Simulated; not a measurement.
**The substitutional impurity Si_Mg in MgO (Fm-3m) at charge +2**

One charge state (+2) of a substitutional impurity in MgO (Fm-3m), run in a cell of 54 host atoms with 1 Mg taken out and 1 Si put in.

Calculated with an electronic-structure code; plane-wave PAW DFT, r2SCAN; relaxation and single points of a defect supercell at fixed charge in a uniform background.

### 1. Starting point

The cell holds 54 atoms: 26 Mg, 27 O and 1 Si. Its edges and angles: a = 8.925 Å, b = 8.925 Å, c = 8.925 Å, α = 60.0°, β = 60.0°, γ = 60.0°. It derives from MgO (space group Fm-3m). Nearest the centre at fractional (0.667, 0.667, 0.333): Si51 at 0.00 Å, O28 at 2.10 Å, O44 at 2.10 Å, O32 at 2.10 Å, O34 at 2.10 Å, O46 at 2.10 Å, O50 at 2.10 Å, Mg9 at 2.98 Å. The cell carries charge +2.

Known beforehand: the electronic dielectric constant, 3.24, and the static one, 10.37, from a response run on this crystal (DFPT, PBEsol) at that run's own cell.

The cell's shortest repeat is 8.9 Å.

### 2. Geometry, r2SCAN

Random displacements of about 0.05 Å break the site symmetry at the start, so that the relaxation can reach a distorted minimum if there is one. Forces are taken at one point at (¼, ¼, ¼). The cell holds 2 electrons fewer than the neutral one, with a uniform background that keeps it neutral on the whole.

qp2.relax/input.yaml reads:

```yaml
crystal:
  lattice:
    - [0.0, 6.31124291, 6.31124291]
    - [6.31124291, 0.0, 6.31124291]
    - [6.31124291, 6.31124291, 0.0]
  atoms:
    - { symbol: Mg, position: [0.0, 0.0, 0.0] }
    - { symbol: O, position: [0.16666667, 0.16666667, 0.16666667] }
    - { symbol: Mg, position: [0.0, 0.0, 0.33333333] }
    - { symbol: O, position: [0.16666667, 0.16666667, 0.5] }
    - { symbol: Mg, position: [0.0, 0.0, 0.66666667] }
    - { symbol: O, position: [0.16666667, 0.16666667, 0.83333333] }
    - { symbol: Mg, position: [0.0, 0.33333333, 0.0] }
    - { symbol: O, position: [0.16666667, 0.5, 0.16666667] }
    - { symbol: Mg, position: [0.0, 0.33333333, 0.33333333] }
    - { symbol: O, position: [0.16666667, 0.5, 0.5] }
    - { symbol: Mg, position: [0.0, 0.33333333, 0.66666667] }
    - { symbol: O, position: [0.16666667, 0.5, 0.83333333] }
    - { symbol: Mg, position: [0.0, 0.66666667, 0.0] }
    - { symbol: O, position: [0.16666667, 0.83333333, 0.16666667] }
    - { symbol: Mg, position: [0.0, 0.66666667, 0.33333333] }
    - { symbol: O, position: [0.16666667, 0.83333333, 0.5] }
    - { symbol: Mg, position: [0.0, 0.66666667, 0.66666667] }
    - { symbol: O, position: [0.16666667, 0.83333333, 0.83333333] }
    - { symbol: Mg, position: [0.33333333, 0.0, 0.0] }
    - { symbol: O, position: [0.5, 0.16666667, 0.16666667] }
    - { symbol: Mg, position: [0.33333333, 0.0, 0.33333333] }
    - { symbol: O, position: [0.5, 0.16666667, 0.5] }
    - { symbol: Mg, position: [0.33333333, 0.0, 0.66666667] }
    - { symbol: O, position: [0.5, 0.16666667, 0.83333333] }
    - { symbol: Mg, position: [0.33333333, 0.33333333, 0.0] }
    - { symbol: O, position: [0.5, 0.5, 0.16666667] }
    - { symbol: Mg, position: [0.33333333, 0.33333333, 0.33333333] }
    - { symbol: O, position: [0.5, 0.5, 0.5] }
    - { symbol: Mg, position: [0.33333333, 0.33333333, 0.66666667] }
    - { symbol: O, position: [0.5, 0.5, 0.83333333] }
    - { symbol: Mg, position: [0.33333333, 0.66666667, 0.0] }
    - { symbol: O, position: [0.5, 0.83333333, 0.16666667] }
    - { symbol: Mg, position: [0.33333333, 0.66666667, 0.33333333] }
    - { symbol: O, position: [0.5, 0.83333333, 0.5] }
    - { symbol: Mg, position: [0.33333333, 0.66666667, 0.66666667] }
    - { symbol: O, position: [0.5, 0.83333333, 0.83333333] }
    - { symbol: Mg, position: [0.66666667, 0.0, 0.0] }
    - { symbol: O, position: [0.83333333, 0.16666667, 0.16666667] }
    - { symbol: Mg, position: [0.66666667, 0.0, 0.33333333] }
    - { symbol: O, position: [0.83333333, 0.16666667, 0.5] }
    - { symbol: Mg, position: [0.66666667, 0.0, 0.66666667] }
    - { symbol: O, position: [0.83333333, 0.16666667, 0.83333333] }
    - { symbol: Mg, position: [0.66666667, 0.33333333, 0.0] }
    - { symbol: O, position: [0.83333333, 0.5, 0.16666667] }
    - { symbol: Mg, position: [0.66666667, 0.33333333, 0.33333333] }
    - { symbol: O, position: [0.83333333, 0.5, 0.5] }
    - { symbol: Mg, position: [0.66666667, 0.33333333, 0.66666667] }
    - { symbol: O, position: [0.83333333, 0.5, 0.83333333] }
    - { symbol: Mg, position: [0.66666667, 0.66666667, 0.0] }
    - { symbol: O, position: [0.83333333, 0.83333333, 0.16666667] }
    - { symbol: Si, position: [0.66666667, 0.66666667, 0.33333333] }
    - { symbol: O, position: [0.83333333, 0.83333333, 0.5] }
    - { symbol: Mg, position: [0.66666667, 0.66666667, 0.66666667] }
    - { symbol: O, position: [0.83333333, 0.83333333, 0.83333333] }
  host:
    repeats: [3, 3, 3]
    atoms:
      - { symbol: Mg, position: [0.0, 0.0, 0.0] }
      - { symbol: O, position: [0.5, 0.5, 0.5] }
total_charge: 2
basis:
  ecutwfc: 500
  xc_grid: 2
hamiltonian:
  xc: r2scan
  pseudopotentials: { kind: paw, paw: { folder: soft_1 } }
kpoints:
  mp_grid: { grid: [1, 1, 1], shift: [0.25, 0.25, 0.25] }
scf:
  occupations: { method: fixed }
  max_iter: 100
output:
  forces: true
  charged_corrections:
    epsilon: 3.24
    static_epsilon: 10.37
    defect_position: [0.666667, 0.666667, 0.333333]
relax:
  f_tol: 0.02
  max_steps: 80
  random_displacement: { amplitude: 0.05, seed: 537 }
checkpoint:
  write: "../qp2.relax.run"
  compress: false
  write_wavefunctions: true
  write_every: 100000
```

Launch:

```bash
$ dft run input.yaml --threads 4 --pin off --max-ram 7536MiB --backend cpu --events-out ev --progress --plain --runs-dir out
```

Numbers of over 12 decimals in the logs are rounded to 6 here.

Log:

```text
[... repeated set-up lines and file paths are left out, and long positions are rounded to six places ...]
Engine: dft, aarch64-unknown-linux-gnu
Pseudopotentials: kind: paw
Pseudopotential: Mg, paw, valence charge 10, recommended cutoff 500 eV (meta_gga), soft_1/Mg.paw
Pseudopotential: O, paw, valence charge 6, recommended cutoff 500 eV (meta_gga), soft_1/O.paw
Pseudopotential: Si, paw, valence charge 4, recommended cutoff 500 eV (meta_gga), soft_1/Si.paw
Functional definition: r2SCAN
  parameter k0 = 0.174
  parameter k1 = 0.065
  parameter a1 = 4.9479
  exchange = r2scan_x(k0 = k0, k1 = k1, a1 = a1)
  correlation = r2scan_c
Crystal: 54 atoms, lattice volume = 502.776 Å³
Basis set: ecut = 500 eV, 12675 PW (Γ), exchange–correlation on 144×144×144 points (8 copies of the dense FFT grid, shifted against one another)
Bands: 266, of which v1, the nominal top of the filled ones, is band 212 counted from 1 (211 counted from 0)
Symmetry: 1 space group operations
k-points: 1
Non-local potential: Mg, projectors of the file, l = 0: 3, l = 1: 2, l = 2: 1
Non-local potential: O, projectors of the file, l = 0: 2, l = 1: 2, l = 2: 1
Non-local potential: Si, projectors of the file, l = 0: 2, l = 1: 2, l = 2: 1
PAW form: soft (Blöchl's): semilocal exchange-correlation on the pseudo side does not see the compensation charge
PAW frozen core: Mg, regenerated for the run's functional (the file was generated under x = pbe(κ = 0.804, μ = 0.219515), c = pbe(β = 0.066725))
PAW frozen core: O, regenerated for the run's functional (the file was generated under x = pbe(κ = 0.804, μ = 0.219515), c = pbe(β = 0.066725))
PAW frozen core: Si, regenerated for the run's functional (the file was generated under x = pbe(κ = 0.804, μ = 0.219515), c = pbe(β = 0.066725))
PAW one-centre angular grid: Mg, 302 points (default); XC on 224 Gauss nodes
PAW one-centre angular grid: O, 302 points (default); XC on 160 Gauss nodes
PAW one-centre angular grid: Si, 302 points (default); XC on 160 Gauss nodes
Initial density: superposition of atomic densities (chi_scale 0.1, normalization cell, long waves kept (reshape's long-wave potential 0.19 eV rms))
Initial wavefunctions: pseudopotential atomic-orbital guess
Functional: x = r2scan, c = r2scan; τ floored in thin density (d = 2e-4 eV/Å³)
SCF iter   1: F=—  HF=-66176.829063 eV  |F-HF|=—  |Δ(HF+E_count)|=         —  Δρ=9.36e-2  dr2=3.69e1  dr2_τ=2.03e0  ethr=3.10e-3  ⟨swp⟩=5.0  Hψ=763  notcnv=0  defer=51
preconditioner: auto → Resta (q_TF=auto, 2.652 Å⁻¹)  ε∞=3.0  [insulator: Δε(μ)=4.856 eV  Ē_g=17.063 eV  n_scr=168 (ndim 8)  ℏωp=24.3 eV  f_vac=0.000  ε∞_Penn≈3.0]
SCF iter   2: F=—  HF=-66177.962864 eV  |F-HF|=—  |Δ(HF+E_count)|=    1.13e0  Δρ=4.67e-2  dr2=9.11e0  dr2_τ=3.21e-1  ethr=3.10e-3  ⟨swp⟩=2.0  Hψ=474  notcnv=0  defer=52
SCF iter   3: F=—  HF=-66180.876375 eV  |F-HF|=—  |Δ(HF+E_count)|=    2.91e0  Δρ=1.08e-2  dr2=5.17e-1  dr2_τ=3.56e-2  ethr=2.15e-3  ⟨swp⟩=4.0  Hψ=479  notcnv=0  defer=49
SCF iter   4: F=—  HF=-66181.099546 eV  |F-HF|=—  |Δ(HF+E_count)|=   2.23e-1  Δρ=6.38e-3  dr2=1.37e-1  dr2_τ=2.06e-2  ethr=1.22e-4  ⟨swp⟩=3.0  Hψ=394  notcnv=0  defer=52
SCF iter   5: F=—  HF=-66181.079974 eV  |F-HF|=—  |Δ(HF+E_count)|=   1.96e-2  Δρ=1.10e-3  dr2=3.99e-3  dr2_τ=3.25e-4  ethr=3.23e-5  ⟨swp⟩=3.0  Hψ=329  notcnv=0  defer=52
SCF iter   6: F=—  HF=-66181.083951 eV  |F-HF|=—  |Δ(HF+E_count)|=   3.98e-3  Δρ=3.62e-4  dr2=4.83e-4  dr2_τ=5.95e-5  ethr=9.41e-7  ⟨swp⟩=2.0  Hψ=327  notcnv=0  defer=52
SCF iter   7: F=—  HF=-66181.084047 eV  |F-HF|=—  |Δ(HF+E_count)|=   9.61e-5  Δρ=1.68e-4  dr2=1.07e-4  dr2_τ=1.44e-5  ethr=1.14e-7  ⟨swp⟩=2.0  Hψ=327  notcnv=0  defer=52
SCF iter   8: F=-66181.084045 eV  HF=-66181.084044 eV  |F-HF|=6.40e-7  |Δ(HF+E_count)|=   3.08e-6  Δρ=3.18e-5  dr2=3.44e-6  dr2_τ=2.92e-7  ethr=2.36e-9  ⟨swp⟩=3.0  Hψ=785  notcnv=0
SCF 1 converged in 8 iterations: F = -66181.084045 eV  dr2 = 3.44e-6
  greatest PAW one-centre occupation: 1.000 electrons in one spin orbital (limit 2), on the Mg atom at site 38 (counted from 0), in its partial waves of l = 0
relax step   1: F+E_penalty+E_count = -66181.08404458 eV  Δ(F+E_penalty+E_count) = +0.000e0 eV  max|allowed force component| = 4.306e0 eV/Å  Δτ_max = 0.0000 Å  (8 SCF iters, dr2 threshold 1.00e-5 eV, accepted)
[... the SCF cycles and remarks between the steps are left out from here to the last step ...]
relax step   2: F+E_penalty+E_count = -66184.08804365 eV  Δ(F+E_penalty+E_count) = -3.004e0 eV  max|allowed force component| = 2.578e0 eV/Å  Δτ_max = 0.1444 Å  (6 SCF iters, dr2 threshold 1.00e-4 eV, accepted)
relax step   3: F+E_penalty+E_count = -66185.21572905 eV  Δ(F+E_penalty+E_count) = -1.128e0 eV  max|allowed force component| = 1.500e0 eV/Å  Δτ_max = 0.1411 Å  (6 SCF iters, dr2 threshold 1.00e-4 eV, accepted)
relax step   4: F+E_penalty+E_count = -66185.58187944 eV  Δ(F+E_penalty+E_count) = -3.662e-1 eV  max|allowed force component| = 1.194e-1 eV/Å  Δτ_max = 0.1336 Å  (6 SCF iters, dr2 threshold 1.00e-4 eV, accepted)
relax step   5: F+E_penalty+E_count = -66185.58499657 eV  Δ(F+E_penalty+E_count) = -3.117e-3 eV  max|allowed force component| = 9.065e-3 eV/Å  Δτ_max = 0.0100 Å  (5 SCF iters, dr2 threshold 8.91e-7 eV, accepted)
iter 1 solved again at ethr=8.52e-11 eV; its pass at ethr=3.10e-3 eV (dr2=3.61e-7 eV) is discarded
SCF iter   1: F=—  HF=-66185.584997 eV  |F-HF|=—  |Δ(HF+E_count)|=         —  Δρ=9.46e-6  dr2=3.62e-7  dr2_τ=6.51e-8  ethr=8.52e-11  ⟨swp⟩=1.0  Hψ=643  notcnv=0  defer=46
SCF iter   2: F=-66185.584997 eV  HF=-66185.584997 eV  |F-HF|=1.06e-8  |Δ(HF+E_count)|=   3.41e-8  Δρ=3.34e-6  dr2=5.25e-8  dr2_τ=7.11e-9  ethr=2.36e-11  ⟨swp⟩=2.0  Hψ=811  notcnv=0
SCF 6 converged in 2 iterations: F = -66185.584997 eV  dr2 = 5.25e-8
relax step   6: F+E_penalty+E_count = -66185.58499672 eV  Δ(F+E_penalty+E_count) = -1.496e-7 eV  max|allowed force component| = 9.043e-3 eV/Å  Δτ_max = 0.0000 Å  (2 SCF iters, accepted)
NSCF: frozen V_eff on 1 k-points
the band table was solved once a step of the walk had ended and its energy, with any forces and stress, was formed, with the checks that follow a solve (1119 applications of the Hamiltonian). They found nothing against the state; [...]
iter 1 solved again at ethr=1.24e-11 eV; its pass at ethr=3.10e-3 eV (dr2=5.26e-8 eV) is discarded
SCF iter   1: F=—  HF=-66185.584997 eV  |F-HF|=—  |Δ(HF+E_count)|=         —  Δρ=3.34e-6  dr2=5.25e-8  dr2_τ=7.11e-9  ethr=1.24e-11  ⟨swp⟩=1.0  Hψ=738  notcnv=0
SCF iter   2: F=-66185.584997 eV  HF=-66185.584997 eV  |F-HF|=6.00e-9  |Δ(HF+E_count)|=   1.04e-8  Δρ=2.03e-6  dr2=2.01e-8  dr2_τ=9.51e-10  ethr=1.24e-11  ⟨swp⟩=3.0  Hψ=631  notcnv=0
SCF 7 converged in 2 iterations: F = -66185.584997 eV  dr2 = 2.01e-8
NSCF: frozen V_eff on 1 k-points
the band table was solved once a step of the walk had ended and its energy, with any forces and stress, was formed, with the checks that follow a solve (783 applications of the Hamiltonian). They found nothing against the state; [...]
SCF converged after 2 iterations
Free energy (F): -66185.584997 eV
Harris-Foulkes:  -66185.584997 eV  (|F-HF|=6.00e-9)
Internal energy: -66185.584997 eV  (E = F + TS)
E sigma→0 (E₀):  -66185.584997 eV
Fermi energy:    7.679738 eV
--- Per-component energies (eV) ---
  E_band       = -8107.239220
  E_kinetic    = 6549.627632
  E_local      = -44610.145333  (includes V_loc(G=0)·N_el)
  E_nonlocal   = 6478.686137
  E_hartree    = 14894.783101
  E_xc         = -2672.480590
  E_vxc        = -3825.892347  (∫ρ·V_xc dr)
  E_paw        = -12884.122724  (= ΣΔE_a)
  E_vpaw       = -2732.993820  (= ΣTr[D̂ρ^β])
  E_aug_tail   = 0.007195  (compensation charges beyond the density's cutoff)
  E_vtau       = 243.904497  (kinetic-family band-sum trace: ∫τ·v_τ [+ j·A + Jᵃ·Aᵃ] dr)
  E_ewald      = -33940.320161
  E_core_change = -1.620253  (= ΣΔE_core)
  E_smearing   = -0.000000  (= −TS)
  E_closure    = -0.000000  (closes the sum)
  E_deformation_potential = 36.710368  (in the stress; not in F)
  Σ components = -66185.584997   (vs F -66185.584997, Δ=0.00e0)
--- Forces (eV/Å), atoms counted from 1 ---
  atom   1  Mg     0.00205238    -0.00173827    -0.00093890
  atom   2  O     -0.00016351    -0.00177663    -0.00038512
  [... 25 atoms left out ...]
  atom  28  O      0.00096471     0.00007367    -0.00278512
  [... 3 atoms left out ...]
  atom  32  O     -0.00247666     0.00481976    -0.00396083
  [... 1 atom left out ...]
  atom  34  O      0.00162009     0.00160922    -0.00007058
  atom  35  Mg     0.00586124    -0.00021432     0.00314173
  [... 8 atoms left out ...]
  atom  44  O      0.00054037    -0.00121587    -0.00108651
  [... 1 atom left out ...]
  atom  46  O      0.00111553    -0.00629130     0.00331182
  atom  47  Mg    -0.00156970     0.00903545     0.00780407
  [... 2 atoms left out ...]
  atom  50  O     -0.00070275     0.00305556     0.00083453
  atom  51  Si    -0.00114152     0.00169728     0.00345092
  [... 1 atom left out ...]
  atom  53  Mg     0.00031398     0.00359352    -0.00042478
  [... 1 atom left out ...]
  max |Σ_I F_I| component: 9.04e-3 eV/Å
--- Charged-cell corrections in eV (Makov–Payne, q = +2.000 e, ε = 10.370) ---
  F (periodic)     = -66185.584997  (uncorrected; the corrections below are reported, never added to it)
  E_corr1          = +1.008752  (monopole, q²α_M/2εL)
  F Makov-Payne    = -66184.576245  (F + E_corr1; no measured alignment; for a localised charge, not one spread in a band: unchecked)
  no potential alignment in this run, which stands beside a crystal: run the host's input off dft write-host-input, and read the two finished runs by dft place-levels (neither reads a slab, a wire or a sheet, whose cell leaves a vacuum)
--- Band table (eV) ---
  k-point 0: bands = ["-67.3681", "-67.3649", "-67.3645", "-67.3639", [... 258 left out ...] "21.3076", "21.3192", "21.3199", "21.5270"]
--- Relaxed structure (6 steps of the walk, 6 accepted, 0 SCFs on fresh bases) ---
  F+E_penalty+E_count = -66185.58499672 eV   max|allowed force component| = 9.043e-3 eV/Å
  atoms:
    - { symbol: Mg, position: [0.003565, 0.003709, -0.003504] }
    - { symbol: O, position: [0.166771, 0.166969, 0.165281] }
    [... 25 atoms left out ...]
    - { symbol: O, position: [0.519814, 0.520044, 0.480295] }
    [... 3 atoms left out ...]
    - { symbol: O, position: [0.519734, 0.814170, 0.186214] }
    [... 1 atom left out ...]
    - { symbol: O, position: [0.519658, 0.813896, 0.480190] }
    - { symbol: Mg, position: [0.331320, 0.666882, 0.668680] }
    [... 8 atoms left out ...]
    - { symbol: O, position: [0.813834, 0.520042, 0.186302] }
    [... 1 atom left out ...]
    - { symbol: O, position: [0.813742, 0.519772, 0.480298] }
    - { symbol: Mg, position: [0.666621, 0.331527, 0.668715] }
    [... 2 atoms left out ...]
    - { symbol: O, position: [0.813666, 0.813913, 0.186180] }
    - { symbol: Si, position: [0.666745, 0.666971, 0.333243] }
    [... 1 atom left out ...]
    - { symbol: Mg, position: [0.666794, 0.666998, 0.668652] }
    [... 1 atom left out ...]
```

It took 69 s on 4 threads of Arm Neoverse V1, shared host; peak memory 1.5 GiB; 4.4 min of CPU time.

Step by step:

| step | energy less that of the first step (eV) | largest force component (eV/Å) |
| --- | --- | --- |
| 1 | 0.0000 | 4.3058 |
| 2 | -3.0040 | 2.5783 |
| 3 | -4.1317 | 1.5003 |
| 4 | -4.4978 | 0.1194 |
| 5 | -4.5010 | 0.0091 |
| 6 | -4.5010 | 0.0090 |

The atoms that moved most (Å, from the sites as typed, ahead of the random displacement, the mean shift of all atoms taken out):

| atom | dx | dy | dz | length |
| --- | --- | --- | --- | --- |
| O28 | 0.001 | 0.001 | 0.249 | 0.249 |
| O44 | 0.249 | 0.001 | 0.001 | 0.249 |
| O34 | -0.249 | -0.001 | -0.001 | 0.249 |
| O50 | -0.001 | -0.001 | -0.249 | 0.249 |
| O46 | -0.001 | -0.248 | -0.001 | 0.248 |
| O32 | 0.001 | 0.248 | 0.001 | 0.248 |
| Mg29 | 0.000 | 0.000 | -0.045 | 0.045 |
| Mg7 | -0.044 | 0.000 | 0.000 | 0.044 |

The largest force component ends at 0.0090 eV/Å, within the tolerance of 0.02 eV/Å. The energy fell by 4.50 eV, counted from the randomly displaced start.

Neighbours of Si51 at the end:

| atom | distance (Å) |
| --- | --- |
| O28 | 1.855 |
| O50 | 1.855 |
| O44 | 1.855 |
| O34 | 1.855 |
| O32 | 1.856 |
| O46 | 1.856 |
| Mg37 | 2.994 |
| Mg9 | 2.994 |
| Mg21 | 2.994 |
| Mg35 | 2.994 |
| Mg13 | 2.994 |
| Mg45 | 2.994 |
| Mg33 | 2.994 |
| Mg53 | 2.994 |
| Mg47 | 2.994 |
| Mg39 | 2.994 |

(Part 1 of 2 ends here.)

[Logs are printed without paths, hosts, clocks, repeated set-up lines and the standing remarks that a program may print on its own settings, such as how far it seeks lower states.]

[Hosts, paths, dates, database ids (printed as entryN), source tags and the programs' standing remarks are cut or masked in the printed files.]

[A defect's name tells the site on which it was built; relaxed atoms can leave that site.]

[For some hosts the program warned that the k-mesh of the response run may be too coarse for force constants and the static dielectric constant; such warnings are not shown here.]
